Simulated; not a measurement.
# Optical response of Ba3TiO (model structure)

What colour and refractive index does Ba3TiO (model structure) have at this level of theory? The cell was made here by substitution or stacking, whether or not such a phase is known. It was built so: All Sn replaced by Ti and Sr replaced by Ba in the Pm-3m structure of Sr3SnO.

Main program and level: unnamed code; DFT, PBE, plane-wave PAW, default files, scalar-relativistic, independent-particle optical response without local fields.

Report form: the programs' logs are mostly left out.

**1. Starting point**

The structure is cubic, space group Pm-3m (No. 221). Conventional cell: a = 5.592 Å, b = 5.592 Å, c = 5.592 Å, α = 90.00°, β = 90.00°, γ = 90.00°. Ba has 2 O at 2.80 Å nearest. Nearest to Ti lie 12 Ba at 3.95 Å. Nearest to O lie 6 Ba at 2.80 Å. All Sn replaced by Ti and Sr replaced by Ba in the Pm-3m structure of Sr3SnO. Farther neighbours and most contacts between anions are not listed.

**2. Relaxation**

Spectra hang on bond lengths, so the cell is first brought to its minimum.

This step: DFT, PBE, plane-wave PAW, default files, scalar-relativistic, relaxation.

input.yaml reads:

```yaml
crystal:
  lattice:
    - [5.59246582, 0.0, 0.0]
    - [0.0, 5.59246582, 0.0]
    - [0.0, 0.0, 5.59246582]
  atoms:
    - { symbol: Ba, position: [0.5, 0.5, 0.0] }
    - { symbol: Ba, position: [0.5, 0.0, 0.5] }
    - { symbol: Ba, position: [0.0, 0.5, 0.5] }
    - { symbol: Ti, position: [0.0, 0.0, 0.0] }
    - { symbol: O, position: [0.5, 0.5, 0.5] }
kpoints:
  mp_grid: { grid: [4, 4, 4] }
scf:
  occupations: { method: fermi_dirac, width: 0.05 }
hamiltonian:
  xc: pbe
  pseudopotentials: { kind: paw }
output:
  forces: true
  stress: true
relax:
  f_tol: 0.02
  max_steps: 50
  cell: {}
```

Command:

```console
dft run input.yaml --threads 2 --pin off --max-ram 5120MiB --backend cpu --events-out ev --progress --plain --runs-dir out
```

The job ended after 8.1 s (2 threads of Arm Neoverse V2, shared host; peak memory 0.45 GiB).

Relaxation path:

| step | energy less that of the first step (eV) | largest force component (eV/Å) | pressure (GPa) | volume (Å³) |
| --- | --- | --- | --- | --- |
| 1 | 0.0000 | 0.0000 | -1.61 | 174.91 |
| 2 | -0.0603 | 0.0000 | -0.04 | 164.53 |
| 3* | -0.0569 | 0.0000 | -0.08 | 164.53 |
| 4 | -0.0572 | 0.0000 | 0.01 | 164.04 |
| 5* | -0.0570 | 0.0000 | 0.00 | 164.04 |

Relaxation steps marked * repeat the geometry before them on a plane-wave basis chosen anew for their cell, so energy and pressure can jump there.

The run keeps the 48 symmetry operations that it works with, so distortions that break them were not tested.

| conventional cell, symmetrised | before | after | change |
| --- | --- | --- | --- |
| a (Å) | 5.592 | 5.474 | -2.1 % |
| b (Å) | 5.592 | 5.474 | -2.1 % |
| c (Å) | 5.592 | 5.474 | -2.1 % |
| volume (Å³/atom) | 34.98 | 32.81 | -6.2 % |

The relaxed structure:

```xyz
5
Lattice="5.4742 0.0000 0.0000 0.0000 5.4742 0.0000 0.0000 0.0000 5.4742" Properties=species:S:1:pos:R:3 pbc="T T T"
Ba    2.7371    2.7371    0.0000
Ba    2.7371    0.0000    2.7371
Ba    0.0000    2.7371    2.7371
Ti    0.0000    0.0000    0.0000
O     2.7371    2.7371    2.7371
```

The relaxation ends with a pressure of 0.00 GPa.

**3. Ground state and bands**

First the ground state: is it a metal or has it a gap?

This step: DFT, PBE, plane-wave PAW, default files, scalar-relativistic, ground state.

input.yaml reads:

```yaml
crystal:
  lattice:
    - [5.4741819667, 0.0, 0.0]
    - [0.0, 5.4741819667, 0.0]
    - [0.0, 0.0, 5.4741819667]
  atoms:
    - { symbol: Ba, position: [0.5, 0.5, 0.0] }
    - { symbol: Ba, position: [0.5, 0.0, 0.5] }
    - { symbol: Ba, position: [0.0, 0.5, 0.5] }
    - { symbol: Ti, position: [0.0, 0.0, 0.0] }
    - { symbol: O, position: [0.5, 0.5, 0.5] }
kpoints:
  mp_grid: { grid: [4, 4, 4] }
  band_path:
    path:
      - [[0.0, 0.0, 0.0], [0.0, 0.5, 0.0], [0.5, 0.5, 0.0], [0.0, 0.0, 0.0], [0.5, 0.5, 0.5], [0.0, 0.5, 0.0]]
      - [[0.5, 0.5, 0.0], [0.5, 0.5, 0.5]]
    npoints: 11
scf:
  occupations: { method: fermi_dirac, width: 0.05 }
  n_extra_bands: 9
hamiltonian:
  xc: pbe
  pseudopotentials: { kind: paw }
output:
  forces: true
  stress: true
  populations: true
  write_bands: true
```

Elapsed: 5.8 s, on 2 threads; peak memory 0.5 GiB; 11 s of CPU time.

This run has no spin polarisation, although Ti can carry a moment.

Read-outs, printed or worked out from the files:

| Property | Result |
| --- | --- |
| free energy | -20915.7625 eV |
| Fermi energy | 8.638 eV |
| electrons | 48 |
| symmetry operations | 48 |
| pressure | 0.004457 GPa |
| volume | 164.0 Å³ |
| gap on the path | 0 eV |

There are states at the Fermi level within the smearing, so the occupations stay smeared and the carriers get a Drude term. The cell is left with a pressure of 0.0 GPa after its relaxation.

The electronic bands at the labelled points (eV, zero at the Fermi level; # counts the bands kept):

| point | #4 | #5 | #6 | #7 | #8 | #9 | #10 | #11 |
| --- | --- | --- | --- | --- | --- | --- | --- | --- |
| Γ | -2.17 | -0.95 | -0.95 | -0.44 | -0.44 | -0.44 | 1.48 | 1.48 |
| 0.55 of the way | -2.23 | -0.85 | -0.54 | -0.25 | -0.10 | -0.10 | 0.98 | 1.21 |
| X | -1.83 | -1.21 | -0.17 | -0.04 | 0.40 | 0.40 | 0.48 | 0.73 |
| 0.55 of the way | -1.57 | -0.71 | 0.03 | 0.04 | 0.05 | 0.27 | 0.35 | 0.55 |
| M | -1.34 | -0.08 | -0.08 | -0.01 | 0.17 | 0.23 | 0.34 | 0.34 |
| 0.55 of the way | -2.26 | -0.61 | -0.49 | -0.14 | -0.08 | -0.04 | 0.66 | 1.07 |
| Γ | -2.17 | -0.95 | -0.95 | -0.44 | -0.44 | -0.44 | 1.48 | 1.48 |
| 0.45 of the way | -2.15 | -0.39 | -0.39 | -0.29 | 0.11 | 0.11 | 0.38 | 1.15 |
| R | -2.25 | -0.29 | -0.29 | -0.29 | 0.48 | 0.48 | 1.53 | 1.53 |
| 0.45 of the way | -1.79 | -0.48 | -0.24 | 0.03 | 0.23 | 0.35 | 0.61 | 0.63 |
| X | -1.83 | -1.21 | -0.17 | -0.04 | 0.40 | 0.40 | 0.48 | 0.73 |
| jump to M | -1.34 | -0.08 | -0.08 | -0.01 | 0.17 | 0.23 | 0.34 | 0.34 |
| 0.45 of the way | -1.84 | -0.21 | -0.21 | -0.14 | 0.33 | 0.56 | 0.76 | 0.76 |
| R | -2.25 | -0.29 | -0.29 | -0.29 | 0.48 | 0.48 | 1.53 | 1.53 |

**4. Spectrum**

With the density converged, the vertical transitions are summed over the zone.

This step: DFT, PBE, plane-wave PAW, default files, scalar-relativistic, independent-particle optical response without local fields.

input.yaml, the sections that differ from step 3:

```yaml
kpoints:
  mp_grid: { grid: [6, 6, 6] }
scf:
  occupations: { method: fermi_dirac, width: 0.1 }
output:
  optics:
    e_range: [0, 30]
    de: 0.05
    sigma: 0.15
    drude_damping: 0.1
    nscf_kmesh: { grid: [6, 6, 6] }
    bands: auto
# crystal, hamiltonian: as in step 3
```

The job ended after 96 s (2 threads; peak memory 2 GiB; 3.2 min of CPU time).

Read-outs, printed or worked out from the files:

```
main peak of the optical conductivity above 1 eV, first axis : 14.91 eV
centre of weight of the strongest loss peak in the window    : 22.46 eV
Drude plasma energy, first axis                              : 2.600 eV
bands summed                                                 : 137
spectra valid up to                                          : 31.02 eV
program's estimate of the k-sum error in Im epsilon          : 0.18 %
electrons in the f-sum                                       : 41.43
```

The Im ε, any direction has structure finer than the step of the table below, so its rows give means over 0.5 eV, whole bins alone (the curve runs from 0.3 to 28.6 eV). Peaks (eV: height): 2.40: 8.04, 14.90: 3.68, 17.45: 2.37.

The Im ε, any direction by photon energy; means over each step:

| photon energy (eV) | Im ε, any direction |
| --- | --- |
| 1.0 | 29.3 |
| 1.5 | 14.7 |
| 2.0 | 6.99 |
| 2.5 | 6.59 |
| 3.0 | 3.23 |
| 3.5 | 3.33 |
| 4.0 | 2.80 |
| 4.5 | 2.77 |
| 5.0 | 2.62 |
| 5.5 | 2.16 |
| 6.0 | 1.96 |
| 6.5 | 2.28 |
| 7.0 | 2.01 |
| 7.5 | 1.88 |
| 8.0 | 1.66 |
| 8.5 | 1.29 |
| 9.0 | 1.00 |
| 9.5 | 0.695 |
| 10.0 | 0.674 |
| 10.5 | 0.587 |
| 11.0 | 0.438 |
| 11.5 | 0.385 |
| 12.0 | 0.307 |
| 12.5 | 0.603 |
| 13.0 | 1.23 |
| 13.5 | 1.19 |
| 14.0 | 1.84 |
| 14.5 | 2.35 |
| 15.0 | 3.33 |
| 15.5 | 2.14 |
| 16.0 | 1.64 |
| 16.5 | 1.22 |
| 17.0 | 1.64 |
| 17.5 | 2.19 |
| 18.0 | 1.80 |
| 18.5 | 2.06 |
| 19.0 | 1.41 |
| 19.5 | 1.43 |
| 20.0 | 0.878 |
| 20.5 | 0.789 |
| 21.0 | 0.921 |
| 21.5 | 1.00 |
| 22.0 | 0.613 |
| 22.5 | 0.282 |
| 23.0 | 0.444 |
| 23.5 | 0.439 |
| 24.0 | 0.487 |
| 24.5 | 0.335 |
| 25.0 | 0.327 |
| 25.5 | 0.300 |
| 26.0 | 0.233 |
| 26.5 | 0.149 |
| 27.0 | 0.149 |
| 27.5 | 0.156 |
| 28.0 | 0.162 |

The Re ε, any direction by photon energy:

photon energy (eV), Re ε, any direction and a bar from the least value:
```
        1      -15.4 
        2       -5.0 #################
        3       -2.2 ######################
        4        0.3 ##########################
        5       -0.1 ##########################
        6        0.4 ###########################
        7        0.0 ##########################
        8        0.6 ###########################
        9        0.2 ##########################
       10        0.8 ###########################
       11        1.1 ############################
       12        1.7 #############################
       13        2.3 ##############################
       14        2.4 ##############################
       15        0.8 ###########################
       16        0.3 ##########################
       17        1.3 ############################
       18        0.4 ###########################
       19       -0.1 ##########################
       20       -0.2 ##########################
       21        0.2 ##########################
       22       -0.4 #########################
       23        0.4 ###########################
       24        0.3 ##########################
       25        0.3 ##########################
       26        0.3 ##########################
       27        0.5 ###########################
       28        0.5 ###########################
```

Values under 1 per cm are given as 1. Table of absorption coefficient, any direction by photon energy:

photon energy (eV), log10 absorption coefficient, any direction (1/cm) and a bar from the least value:
```
     1.00        5.7 ###############
     2.00        5.7 ################
     3.00        5.7 ################
     4.00        5.7 ###############
     5.00        5.8 #################
     6.00        5.7 ################
     7.00        5.9 ###################
     8.00        5.8 ##################
     9.00        5.8 #################
    10.00        5.5 ############
    11.00        5.3 ######
    12.00        5.1 
    13.00        5.7 #################
    14.00        5.9 #####################
    15.00        6.3 ##############################
    16.00        6.1 ###########################
    17.00        6.0 ########################
    18.00        6.2 ############################
    19.00        6.2 #############################
    20.00        6.2 ############################
    21.00        6.1 ##########################
    22.00        6.2 #############################
    23.00        5.9 ####################
    24.00        6.0 #######################
    25.00        5.8 ###################
    26.00        5.7 ################
    27.00        5.5 #########
    28.00        5.5 ##########
```

Refractive index n and extinction k against photon energy:

| photon energy (eV) | n | k |
| --- | --- | --- |
| 1 | 2.90 | 4.88 |
| 2 | 1.21 | 2.55 |
| 3 | 0.891 | 1.74 |
| 4 | 1.26 | 1.14 |
| 5 | 1.13 | 1.17 |
| 6 | 1.09 | 0.881 |
| 7 | 0.997 | 1.00 |
| 8 | 1.08 | 0.760 |
| 9 | 0.785 | 0.629 |
| 10 | 0.975 | 0.347 |
| 11 | 1.07 | 0.200 |
| 12 | 1.31 | 0.104 |
| 13 | 1.57 | 0.422 |
| 14 | 1.65 | 0.558 |
| 15 | 1.49 | 1.19 |
| 16 | 0.973 | 0.829 |
| 17 | 1.28 | 0.620 |
| 18 | 1.07 | 0.833 |
| 19 | 0.785 | 0.845 |
| 20 | 0.591 | 0.747 |
| 21 | 0.755 | 0.615 |
| 22 | 0.378 | 0.716 |
| 23 | 0.697 | 0.324 |
| 24 | 0.655 | 0.409 |
| 25 | 0.603 | 0.268 |
| 26 | 0.579 | 0.203 |
| 27 | 0.705 | 0.106 |
| 28 | 0.748 | 0.111 |

The reflectivity at normal incidence, any direction has structure finer than the step of the table below, so its rows give means over 1 eV, whole bins alone (the curve runs from 0.3 to 28.6 eV). Peaks (eV: height): 2.6: 59.3, 7.0: 20.4, 15.1: 22.6, 19.7: 29.0, 22.0: 37.3.

Reflectivity at normal incidence, any direction against photon energy; means over each step:

| photon energy (eV) | reflectivity at normal incidence, any direction (%) |
| --- | --- |
| 1 | 70.4 |
| 2 | 58.2 |
| 3 | 45.4 |
| 4 | 27.0 |
| 5 | 21.5 |
| 6 | 14.9 |
| 7 | 16.9 |
| 8 | 15.7 |
| 9 | 10.7 |
| 10 | 3.30 |
| 11 | 1.31 |
| 12 | 2.34 |
| 13 | 6.28 |
| 14 | 9.56 |
| 15 | 18.7 |
| 16 | 14.0 |
| 17 | 9.63 |
| 18 | 15.6 |
| 19 | 20.9 |
| 20 | 22.9 |
| 21 | 14.0 |
| 22 | 28.8 |
| 23 | 11.0 |
| 24 | 10.8 |
| 25 | 8.54 |
| 26 | 7.61 |
| 27 | 3.75 |
| 28 | 2.52 |

At chosen wavelengths:

| wavelength (nm) | n | k | R (%) | 1/α |
| --- | --- | --- | --- | --- |
| 1550 | 3.55 | 5.527 | 72.3 | 22 nm |
| 1064 | 2.51 | 4.428 | 68.6 | 19 nm |
| 633 | 1.18 | 2.681 | 60.5 | 19 nm |
| 405 | 0.92 | 1.653 | 42.7 | 20 nm |
| 365 | 1.22 | 1.484 | 31.5 | 20 nm |
| 308 | 1.27 | 1.163 | 21.9 | 21 nm |
| 193 | 1.31 | 0.827 | 13.0 | 19 nm |

A polished face would reflect 51 % of daylight and look faintly violet (CIE x = 0.312, y = 0.314 under D65).

**5. Summary of results**

```json
{
 "gap on the path": "0 eV",
 "main peak of the optical conductivity above 1 eV, first axis": "14.9 eV",
 "Drude plasma energy, first axis": "2.60 eV",
 "centre of weight of the strongest loss peak in the window, first axis": "22.5 eV"
}
```

In words: At this level (PBE, independent particles) Ba3TiO is a metal with a Drude plasma energy of 2.6 eV; it reflects 48 % at 550 nm. The cell shrank by 6.2 % in volume. Along x the bare Drude plasma energy is 2.6 eV; Re ε first rises through zero at 3.90 eV, higher, since interband strength adds to the carriers'. Im ε is 2.4 there, so the loss peak at that energy is weak. The strongest loss structure up to 29 eV has its centre of weight at 22.5 eV; a free-electron gas of the 41.4 electrons in the f-sum would put its plasmon at 18.7 eV. A polished face would reflect 51 % of daylight and look faintly violet (CIE x = 0.312, y = 0.314 under D65). In the base run ε includes the program's bounded estimate of what the bands above those summed add. The carriers' damping of 0.1 eV is typed, not computed; at 0.8 eV the carriers give 3 % of Im ε along the first axis; the rest comes from the sum over bands, which at low energy also holds close bands and the noise of the mesh. The run has no spin polarisation; magnetic order or correlation, untested here, could change the spectrum. Spin-orbit coupling is left out although heavy atoms are present. The Fermi-Dirac width of 0.1 eV acts as an electron temperature of 1200 K in the carriers' term.

[Logs are printed without paths, hosts, clocks, repeated set-up lines and the standing remarks that a program may print on its own settings, such as how far it seeks lower states.]

[Hosts, paths, dates, database ids (printed as entryN), source tags and the programs' standing remarks are cut or masked in the printed files.]
